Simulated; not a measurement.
# H_O in SiO2 (P3_121), charge +2, part 2 of 2

Aim: the structure, spin and electronic states of H_O in SiO2 (P3_121) with charge +2. The model is a cell of 72 host atoms with 1 O taken out and 1 H put in.

Plane-wave PAW DFT, r2SCAN; relaxation and single points of a defect supercell at fixed charge in a uniform background.

So far: Set-up; Relaxing the atoms, r2SCAN.

## 3. Levels and charges at this geometry

Level of this step: plane-wave PAW DFT, r2SCAN; single point of a charged defect supercell on the structure relaxed with r2SCAN; PAW set soft_1.

The relaxed structure is kept and the sampling changed to a 2×2×2 shifted mesh. This run also reports how far each state near the gap is spread, and the spin density at the nuclei.

The sampling is now a 2×2×2 shifted mesh.

Input file qp2_M1.point/input.yaml:

```yaml
crystal:
  checkpoint: "../qp2_M1.relax.run"
  host: checkpoint
total_charge: 2
basis:
  ecutwfc: 500
  xc_grid: 2
hamiltonian:
  xc: r2scan
  pseudopotentials: { kind: paw, paw: { folder: soft_1 } }
kpoints:
  mp_grid: { grid: [2, 2, 2], shift: [0.5, 0.5, 0.5] }
magnetization:
  spin_polarized: true
  initial_magnetization: 1
  spin_locking: { lock_magnetization: hard }
scf:
  occupations: { method: fermi_dirac, width: 0.01 }
  max_iter: 60
output:
  forces: true
  eigenvalues: true
  charged_corrections:
    epsilon: [2.49, 2.49, 2.52]
    static_epsilon: [4.64, 4.64, 4.86]
    defect_position: [0.293394, 0.427913, 0.558959]
  eigenstates: { localisation: true }
  populations: true
  efg: {}
checkpoint:
  read: "../qp2_M1.relax.run"
  write: "../qp2_M1.point.run"
  compress: false
  write_wavefunctions: false
  write_every: 100000
```

Run with:

```console
$ dft run input.yaml --threads 8 --pin off --max-ram 22609MiB --backend cpu --events-out ev --progress --plain --runs-dir out
```

Numbers of over 12 decimals in the logs are rounded to 6 here.

The log of the run:

```text
[...]
crystal.checkpoint: the structure is that of <dir>, a `relax` run, at its step 12: its result, under r2scan at a charge of 2 e; 72 atoms read, 0 with a starting moment; crystal.structure_sha256 for this input is
[...]
Crystal: 72 atoms, lattice volume = 908.797 Å³
Basis set: ecut = 500 eV, 23025 PW (Γ), exchange–correlation on 144×144×160 points (8 copies of the dense FFT grid, shifted against one another)
Bands: 261, of which v1, the nominal top of the filled ones, is band 189 counted from 1 (188 counted from 0)
Symmetry: 1 space group operations
[...]
k-points: 4 of 8 (time reversal used)
[...]
Stability of the state it starts from, as read at its close in the collinear treatment: not read, because the mixer in use, unlike msr1, does not test its closes by its own steps (another_mixer); its run was given moments
Starting moments: Σ|m| = 1 μB on 72 of 72 sites; this step starts from the density that it was given
[...]
SCF iter   1: F=—  HF=-42173.652203 eV  |F-HF|=—  |Δ(HF+E_count)|=         —  Δρ=2.50e-3 (↑4.55e-5 ↓2.50e-3)  dr2=8.07e-2  dr2_τ=1.13e-3  dr2_m=1.30e-2  M=1.000 μB ∫|m|=1.171 μB  β_m=1.20  ethr=2.17e-5  ⟨swp⟩=7.5  Hψ=15741  notcnv=0
[...]
spin=Collinear: Kerker preconditioning applied to the charge; magnetization (m = ρ↑ − ρ↓) channel mixes plain (no charge-response kernel on spin).
SCF iter   2: F=—  HF=-42173.648024 eV  |F-HF|=—  |Δ(HF+E_count)|=   4.18e-3  Δρ=1.02e-3 (↑8.51e-4 ↓1.02e-3)  dr2=6.08e-2  dr2_τ=1.00e-4  dr2_m=1.79e-4  M=1.000 μB ∫|m|=1.158 μB  β_m=1.20  ethr=2.14e-5  ⟨swp⟩=3.2  Hψ=3304  notcnv=0  κ⁻¹=1.0e0(r=1)
[...]
SCF iter  23: F=-42173.648066 eV  HF=-42173.648066 eV  |F-HF|=1.27e-8  |Δ(HF+E_count)|=   6.50e-9  Δρ=5.07e-7 (↑5.07e-7 ↓4.93e-7)  dr2=1.67e-8  dr2_τ=8.62e-11  dr2_m=1.22e-10  M=1.000 μB ∫|m|=1.155 μB  ethr=7.46e-12  ⟨swp⟩=3.0  Hψ=4200  notcnv=0
SCF 1 converged in 23 iterations: F = -42173.648066 eV  dr2 = 1.67e-8
[...]
this state was not tested for a lower state beside it, because the mixer in use, unlike msr1, does not test its closes by its own steps (another_mixer; see scf.mixing.algorithm and scf.lower_state_search)
SCF converged after 23 iterations
Magnetization: 1.0000 μB (189.0000 up, 188.0000 down)
Absolute magnetization: 1.1552 μB (∫|ρ↑−ρ↓|, with the PAW one-centre terms)
[...]
Per-site moments (μB) at R_I (Å): [(-0.000468599, 0.665235), (-0.000374508, 0.663093), (-0.00056241, 0.663659), [... 69 left out ...]
Free energy (F): -42173.648066 eV
[...]
Internal energy: -42173.636832 eV  (E = F + TS)
E sigma→0 (E₀):  -42173.642449 eV
Entropy (-TS):   -0.011234 eV (-0.156 meV/atom)
Fermi energy:    1.933929 (↑ 4.594920, ↓ 1.933914) eV
[...]
--- Forces (eV/Å), atoms counted from 1 ---
  atom   1  Si    -0.04274608    -0.00506429    -0.06487344
  atom   2  Si    -0.00741474     0.01576556     0.01703518
  [... 1 atom left out ...]
  atom   4  O      0.00155518    -0.00034933    -0.01103026
  [... 4 atoms left out ...]
  atom   9  O     -0.00279515     0.00101561    -0.00166554
  atom  10  Si     0.00384807    -0.01237573     0.01466492
  [... 3 atoms left out ...]
  atom  14  H     -0.00286613     0.00740907     0.00440752
  atom  15  O      0.00273121     0.00345314     0.00153736
  atom  16  O     -0.00675833     0.01704027    -0.01371361
  [... 9 atoms left out ...]
  atom  26  O     -0.01375761    -0.01188829    -0.05356228
  [... 3 atoms left out ...]
  atom  30  Si     0.00517462    -0.02171851    -0.02039505
  [... 3 atoms left out ...]
  atom  34  O      0.00124895    -0.00222207    -0.00443310
  atom  35  O      0.00438350     0.00741277     0.00965908
  [... 37 atoms left out ...]
  max |Σ_I F_I| component: 1.08e-3 eV/Å
--- PAW observables at the nuclei: V_zz in 10²¹ V/m², potentials from the cell's mean, atoms counted from 1 ---
  [... 6 lines on atoms farther from the defect left out ...]
  atom   4  O  V_zz =    +9.463294   η = 0.3342   by run symmetry: allowed
            electrostatic potential = -618.645117 V   contact ρ = 2152.080970 e/Å³   contact ρ_s (e/Å³): all electrons +0.000179, valence +0.004242
  [... 8 lines on atoms farther from the defect left out ...]
  atom   9  O  V_zz =    +9.238094   η = 0.3545   by run symmetry: allowed
[...]
atom  10  Si V_zz =    +5.854335   η = 0.1194   by run symmetry: allowed
[...]
atom  14  H  V_zz =    +1.699388   η = 0.0896   by run symmetry: allowed
[...]
atom  15  O  V_zz =    +9.023432   η = 0.0490   by run symmetry: allowed
[...]
atom  16  O  V_zz =    +9.231963   η = 0.2079   by run symmetry: allowed
[...]
atom  26  O  V_zz =    +8.563126   η = 0.1763   by run symmetry: allowed
[...]
atom  30  Si V_zz =    +7.005286   η = 0.2073   by run symmetry: allowed
[...]
atom  34  O  V_zz =    +9.555750   η = 0.2632   by run symmetry: allowed
[...]
atom  35  O  V_zz =    +9.182432   η = 0.1558   by run symmetry: allowed
[...]
F Makov-Payne    = n/a  (the rows are of the electrons' constant alone; dft place-levels tells what screens the charge)
[...]
--- Band table (eV; the first three rows and the last of 8) ---
[...]
[... further k-points left out ...]
--- Löwdin populations: 72 sites ---
  site symbol       q [e]    m [muB]
     0     Si      2.1837    -0.0035
     1     Si      2.1772    -0.0027
  [... 1 atom left out ...]
     3      O      6.7627     0.0024
  [... 4 atoms left out ...]
     8      O      6.7636     0.0025
     9     Si      2.2596    -0.0005
  [... 3 atoms left out ...]
    13      H      1.2002     0.0003
    14      O      6.7614     0.0018
    15      O      6.7652     0.0015
  [... 9 atoms left out ...]
    25      O      6.7749     0.0278
  [... 3 atoms left out ...]
    29     Si      2.2410    -0.0003
  [... 3 atoms left out ...]
    33      O      6.7594     0.0019
    34      O      6.7576     0.0014
  [... 37 atoms left out ...]
  spilling = 0.013631 (of n_electrons = 377.000000)
```

Wall time 5 min (8 threads of Arm Neoverse V2, shared host); peak memory 10 GiB; 30 min of CPU time.

The column dr2 measures how far the density is from self-consistency, as an energy; F and HF (Harris–Foulkes) agree once it is small.

Under r2SCAN at a 2×2×2 shifted mesh the largest force component on this structure is 0.12 eV/Å, so it isn't at rest in these settings.

From eigenstates.tsv, first k-point; energies on the run's zero. The participation number counts the atoms that a state is spread over, of 72; bands count from 0.

```csv
spin,band,energy (eV),occupation,participation,largest share on,share
down,182,1.722,1.00,30.9,O52,0.05
down,183,1.779,1.00,28.3,O72,0.09
down,184,1.848,1.00,34.5,O52,0.06
down,185,1.850,1.00,29.0,O23,0.08
down,186,1.895,0.98,35.0,O25,0.06
down,187,1.909,0.93,32.1,O68,0.06
down,188,1.951,0.16,31.0,O63,0.06
down,189,7.337,0.00,6.2,H14,0.28
down,190,9.392,0.00,60.9,H14,0.04
down,191,9.832,0.00,21.7,H14,0.16
down,192,9.947,0.00,27.7,H14,0.13
up,183,1.696,1.00,31.4,O72,0.07
up,184,1.767,1.00,31.6,O61,0.08
up,185,1.792,1.00,22.5,O7,0.10
up,186,1.820,1.00,34.9,O18,0.06
up,187,1.830,1.00,33.8,O68,0.06
up,188,1.854,1.00,35.0,O58,0.05
up,189,7.335,0.00,6.2,H14,0.28
up,190,9.381,0.00,61.3,H14,0.04
up,191,9.824,0.00,22.0,H14,0.16
up,192,9.939,0.00,28.5,H14,0.12
up,193,10.188,0.00,46.2,Si30,0.04
```

Löwdin populations of the atoms near the centre, and their excess over far atoms of the same element, which can also hold differences between inequivalent host sites (the log counts sites from 0):

```
atom  distance from the centre (Å)  electrons  excess
 H14                          0.18      1.200       -
Si30                          1.68      2.241   0.058
Si10                          1.70      2.260   0.077
 O34                          2.42      6.759  -0.009
  O4                          2.54      6.763  -0.006
  O9                          2.57      6.764  -0.005
 O15                          2.59      6.761  -0.007
 O35                          2.60      6.758  -0.011
```

The atoms' spheres hold 0.82 of the 1 μB, none over 0.04 μB.

Contact couplings A = (2/3) μ0 ge μB gN μN ρs / (2S h), for each element's most abundant magnetic isotope:

```csv
atom,isotope,distance from the centre (Å),contact spin density (e/Å³),A (MHz)
Si20,29Si,5.67,-0.0513,6.8
Si57,29Si,5.86,-0.0512,6.7
Si37,29Si,6.61,-0.0498,6.6
Si66,29Si,4.18,-0.0463,6.1
Si29,29Si,5.92,-0.0449,5.9
Si64,29Si,4.20,-0.0437,5.8
Si47,29Si,4.53,-0.0404,5.3
Si55,29Si,6.34,-0.0365,4.8
Si46,29Si,4.69,-0.0362,4.8
Si21,29Si,4.40,-0.0329,4.3
```

From the caveats of place-levels on the r2SCAN run of this state at a 2×2×2 shifted mesh, each cut to its opening words:

- charge +2 (1 μB): it parts from the run at its places by a charge that spreads by about 2 Å along one vector (1.5 Å or more is wide), by its potential at epsilon [2.49, 2.49, [...]
- charge +2 (1 μB): a band-filling correction moves a carrier to the host's band edge, which changes its energy by -0.757 eV
- charge +2 (1 μB): its alignment with the host at atomic sites is doubtful: the mean over the far sites moves by +0.1269 eV from their farther parts to their nearer, more than [...]
- charge +2 (1 μB): its displacements don't fall off away from the defect: farther atoms stand 0.024 Å off the host's places
- charge +2 (1 μB): flagged: stability check not made

## 4. Outcome

| Quantity | Value |
| --- | --- |
| charge | +2 |
| total moment | 1.00 μB, locked in the input |
| energy gained in the first finished relaxation of this state as set up | 3.75 eV, from the randomly displaced start |
| largest displacement from the ideal sites | 0.25 Å |
| neighbours of H14 | Si 1.63, Si 1.68, O 2.50, O 2.53, O 2.53, O 2.54, O 2.55, O 2.56 Å |
| move of H14 off its site | 0.18 Å |
| states at the filling edge | filled in part |

What this shows: At charge +2 the cell relaxes by 3.75 eV from its start (a figure that depends in part on that start) in its first finished relaxation; after the last one (r2SCAN) atoms stand up to 0.25 Å from the ideal sites. place-levels (r2SCAN) holds charge +2 at 1 μB, and puts (+2/+1) at 0.00 eV (with band filling) above the valence top, with a gap of 6.60 eV. The energy fell by 3.750 eV from the randomly displaced start; against the sites as typed, O34 ends farthest off, by 0.25 Å, once the mean shift is taken out. Against a neutral run at the same places, place-levels reads the difference in charge as wide (2.04 Å where it is widest against the cell, wide from 1.48 Å); the carrier so read can be that of either run. Under r2SCAN at a 2×2×2 shifted mesh, some levels at the filling edge are filled in part, under a smearing of 0.01 eV. Under r2SCAN at a 2×2×2 shifted mesh, the place-levels run that reads this state adds a band-filling term of -0.76 eV, which it does where it finds carriers beyond a band edge of the host. Under r2SCAN the spin or a carrier reads as spread out; as far as it is, those hyperfine couplings shrink as the cell grows and aren't those of a centre alone. Keep in mind: r2SCAN makes the gap too small and tends to spread out bound carriers; force components of up to 0.12 eV/Å remain in a run at the final settings.

[Logs are printed without paths, hosts, clocks, repeated set-up lines and the standing remarks that a program may print on its own settings, such as how far it seeks lower states.]

[Hosts, paths, dates, database ids (printed as entryN), source tags and the programs' standing remarks are cut or masked in the printed files.]

[A defect's name tells the site on which it was built; relaxed atoms can leave that site.]

[For some hosts the program warned that the k-mesh of the response run may be too coarse for force constants and the static dielectric constant; such warnings are not shown here.]
